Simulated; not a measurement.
# MgTe (F-43m): phonons and vibrational spectra, part 2 of 2

Wanted: phonon frequencies of MgTe (F-43m) and what follows from them.

DFT PBE+D3(BJ), scalar-relativistic, plane waves, PAW; PAW set soft_1.

So far. Step 3 (Tight relaxation): The forces vanish by symmetry and the pressure is -0.009 GPa, within the tolerances set. The cell now holds 32.95 Å³/atom. Step 4 (Modes at Γ): Before it was imposed, the acoustic sum rule was missed by 6.4e-4 eV/Å² and the charge sum rule by 7.1e-4 e. Small misses are needed for a sound result but don't prove that mesh and cutoff are converged. The lowest optical mode is real, 245 cm⁻¹. The relaxed cell has a = 6.412 Å (conventional setting).

## (5) The dispersion (continued)

The partial phonon density of states has structure finer than the step of the table below, so its rows give means over 10 cm⁻¹, whole bins alone (the curve runs from -10 to 308 cm⁻¹). Peaks (cm⁻¹: height): Mg 240.2: 0.170, 268.2: 0.0511; Te 48.0: 0.0616, 114.1: 0.0628, 240.2: 0.0333.

Phonopy on the run's constants, 15x15x15 mesh, Gaussian sigma 2.3 cm-1. Interpolated from a 4×4×4 q mesh. Partial phonon density of states against wavenumber; means over each step; values in 1/cm⁻¹/cell:

| wavenumber (cm⁻¹) | Mg | Te |
| --- | --- | --- |
| 0 | 2.5e-5 | 1.2e-4 |
| 10 | 2.3e-4 | 0.00119 |
| 20 | 9.1e-4 | 0.00475 |
| 30 | 0.00276 | 0.0145 |
| 40 | 0.00768 | 0.0397 |
| 50 | 0.0105 | 0.0526 |
| 60 | 0.00724 | 0.0365 |
| 70 | 0.00468 | 0.0242 |
| 80 | 6.1e-4 | 0.00496 |
| 90 | 6.9e-4 | 0.00740 |
| 100 | 8.9e-4 | 0.0135 |
| 110 | 0.00118 | 0.0396 |
| 120 | 3.2e-4 | 0.0231 |
| 130 | 5.5e-7 | 1.9e-4 |
| 140 | 0 | 0 |
| 150 | 0 | 0 |
| 160 | 0 | 0 |
| 170 | 0 | 0 |
| 180 | 0 | 0 |
| 190 | 0 | 0 |
| 200 | 0 | 0 |
| 210 | 0 | 0 |
| 220 | 0 | 0 |
| 230 | 0.0129 | 0.00276 |
| 240 | 0.136 | 0.0268 |
| 250 | 0.0190 | 0.00355 |
| 260 | 0.0132 | 2.8e-4 |
| 270 | 0.0455 | 0.00163 |
| 280 | 0.0290 | 0.00198 |
| 290 | 0.00744 | 8.3e-4 |
| 300 | 1.1e-5 | 1.8e-6 |

Second derivatives of the energy by pair, one row for each kind of neighbour of each atom listed. Each entry sums the pair over the periodic images of the supercell that the q mesh stands for, and in a polar crystal it holds the long-range dipole part too. Force constants by pair, by row:

| atom | neighbour | distance (Å) | third of the trace (eV/Å²) | along the pair's line (eV/Å²) |
| --- | --- | --- | --- | --- |
| Mg1 | itself | 0 | 5.025 | – |
| Mg1 | Te | 2.776 | -1.224 | -3.259 |
| Mg1 | Mg | 4.534 | 6.00e-4 | -0.3085 |
| Mg1 | Te | 5.316 | -0.0124 | 0.0873 |
| Mg1 | Mg | 6.412 | -0.0052 | -0.0462 |
| Mg1 | Te | 6.987 | 0.0249 | 0.1124 |
| Te2 | itself | 0 | 5.881 | – |
| Te2 | Mg | 2.776 | -1.224 | -3.259 |
| Te2 | Te | 4.534 | -0.0832 | -0.3693 |
| Te2 | Mg | 5.316 | -0.0124 | 0.0873 |
| Te2 | Te | 6.412 | 0.0035 | -0.0286 |
| Te2 | Mg | 6.987 | 0.0249 | 0.1124 |

Harmonic thermodynamic functions per atom, from the density of states. Interpolated from a 4×4×4 q mesh. Thermodynamic functions, by row:

| T (K) | F_vib (meV/atom) | S (J/mol-atom/K) | C_V (J/mol-atom/K) |
| --- | --- | --- | --- |
| 0 | 29.66 | 0 | 0 |
| 50 | 28.19 | 7.438 | 9.575 |
| 100 | 22 | 16.19 | 16.05 |
| 200 | -2.13 | 29.49 | 21.75 |
| 300 | -37.72 | 38.68 | 23.4 |
| 400 | -81.51 | 45.52 | 24.05 |
| 500 | -131.6 | 50.92 | 24.36 |
| 600 | -186.7 | 55.38 | 24.54 |
| 700 | -246.1 | 59.17 | 24.64 |
| 800 | -309.2 | 62.47 | 24.71 |
| 900 | -375.5 | 65.38 | 24.76 |
| 1000 | -444.6 | 67.99 | 24.8 |

Harmonic mean-square displacement, third of the trace. Interpolated from a 4×4×4 q mesh. Mean square displacements, by row:

| T (K) | Mg1 U_eq (Å²) | Te2 U_eq (Å²) |
| --- | --- | --- |
| 0 | 0.00422 | 0.00211 |
| 100 | 0.00906 | 0.00688 |
| 300 | 0.02347 | 0.01983 |
| 600 | 0.04613 | 0.0395 |

Symmetry leaves 8 wavevectors to solve. The lowest mode among them, the acoustic zeros apart, lies at q = (0, 0, 0.25) and is real, 28.5 cm⁻¹.

## (6) Isotope substitution, element Mg, natural mass 24.305 amu

An isotope changes the mass and not the force constants, so no new electronic calculation is needed; the shifts show which modes move this element.

The same force constants with the mass of Mg changed from 24.305 to 25.983 u (phonopy, no LO-TO term). Both lists are sorted by frequency; levels can cross, so a row need not hold one and the same mode. Modes under 3 cm⁻¹ are left out. Isotope shifts, by row:

| q | rank | natural mass (cm⁻¹) | changed mass (cm⁻¹) |
| --- | --- | --- | --- |
| 0 0 0 | 4 | 245.1 | 238.3 |
| 0 0 0 | 5 | 245.1 | 238.3 |
| 0 0 0 | 6 | 245.1 | 238.3 |
| 0 0 0.25 | 1 | 28.46 | 28.31 |
| 0 0 0.25 | 2 | 28.46 | 28.31 |
| 0 0 0.25 | 3 | 82.05 | 81.76 |
| 0 0 0.25 | 4 | 242.8 | 236.1 |
| 0 0 0.25 | 5 | 242.8 | 236.1 |
| 0 0 0.25 | 6 | 282.5 | 274.2 |
| 0 0 -0.5 | 1 | 34.98 | 34.79 |
| 0 0 -0.5 | 2 | 34.98 | 34.79 |
| 0 0 -0.5 | 3 | 118.2 | 118 |
| 0 0 -0.5 | 4 | 242.3 | 235.6 |
| 0 0 -0.5 | 5 | 242.3 | 235.6 |
| 0 0 -0.5 | 6 | 273.9 | 265.1 |
| 0 0.25 0.25 | 1 | 41.47 | 41.23 |
| 0 0.25 0.25 | 2 | 41.47 | 41.23 |
| 0 0.25 0.25 | 3 | 84.45 | 84.18 |
| 0 0.25 0.25 | 4 | 238.7 | 232.2 |
| 0 0.25 0.25 | 5 | 238.7 | 232.2 |
| 0 0.25 0.25 | 6 | 287.5 | 278.9 |

A mode of this element alone would shift by -3.28 %. The highest zone-centre frequency without the field goes from 245.1 to 238.3 cm⁻¹ (-2.8 %). The product of the frequency ratios over all optical modes at Γ is 0.920; the product rule, (m/m′)^(3k/2) (M′/M)^(3/2) with k = 1 such atoms and M the mass of the cell, gives 0.920.

## (7) Another isotope, element Te, natural mass 127.6 amu

The same for Te, from 127.60 to 129.91 u.

A mode of this element alone would shift by -0.89 %. The highest zone-centre frequency without the field goes from 245.1 to 244.7 cm⁻¹ (-0.1 %). The product of the frequency ratios over all optical modes at Γ is 0.996; the product rule, (m/m′)^(3k/2) (M′/M)^(3/2) with k = 1 such atoms and M the mass of the cell, gives 0.996.

## (8) Summary of results

| Item | Value |
| --- | --- |
| space group after relaxation (within 0.01 Å) | F-43m |
| volume per atom | 32.9 Å³ |
| gap on the k-mesh | 2.53 eV |
| highest optical mode at the zone centre (no LO-TO term) | 245 cm⁻¹ |
| top of the zone-centre spectrum with the field | 290 cm⁻¹ |
| lowest optical zone-centre mode | 245 cm⁻¹ |
| mean high-frequency dielectric constant | 5.52 |
| mean static dielectric constant | 7.71 |
| largest Born charge (third of the trace) | 1.90 e |
| lowest mode on the q mesh (acoustic modes at Γ apart) | 28.5 cm⁻¹ |
| highest frequency on the path or at a solved wavevector | 290 cm⁻¹ |
| zero-point energy per atom | 29.7 meV |
| heat capacity at 300 K | 23.4 J/(mol atoms K) |
| vibrational entropy at 300 K | 38.7 J/(mol atoms K) |
| Debye temperature (second moment) | 345 K |
| imaginary modes on the 4×4×4 q mesh | none |

**Reading.** The structure is a minimum as far as tested: no mode is imaginary at the 8 irreducible wavevectors of the 4×4×4 mesh, and the softest away from the acoustic zeros lies at 28 cm⁻¹. Without the field, the optical modes at Γ form one degenerate level at 245 cm⁻¹. The highest mode in this list at Γ, 245.1 cm⁻¹, is mostly motion of Mg (84 % of the kinetic energy). With the macroscopic field of the longitudinal modes the top of the zone-centre spectrum lies at 290 cm⁻¹, against 245 cm⁻¹ without it. Lattice motion raises the mean dielectric constant from 5.518 to 7.713. The strongest infrared line is at 245 cm⁻¹. Averaged over orientations, the strongest Raman line at 532 nm and 300 K is at 245 cm⁻¹, among the modes without the field; their longitudinal partners can be Raman active too. On the path and the mesh, the widest gap between branches runs from 123 to 236 cm⁻¹. The program warns that the interpolation holds no quadrupole term, so branches close to Γ can be off in this crystal. Spin-orbit coupling is left out, which can matter for the heavy elements here. In the phonons the program treats the change of the C6 weights of the dispersion term with coordination only in part. These are harmonic frequencies at zero temperature: anharmonic shifts, linewidths and thermal expansion are left out.

Wall times in the study that this comes from, which may hold more runs than are used here (PBE+D3(BJ), MgTe, 2 atoms, cutoff 420 eV), all on 4 threads of Arm Neoverse V2, shared host:

| run | k-mesh | q-mesh | runs | wall time |
| --- | --- | --- | --- | --- |
| SCF | 6×6×6 | – | 1 | 1.3 s |
| cell relaxation | 8×8×8 | – | 2 | 1.9 to 3.5 s each |
| DFPT phonons and Raman tensors | 8×8×8 | – | 1 | 75 s |
| DFPT phonons | 8×8×8 | 4×4×4 | 1 | 93 s |

[Hosts, paths, dates, database ids (printed as entryN), source tags and the programs' standing remarks are cut or masked in the printed files.]
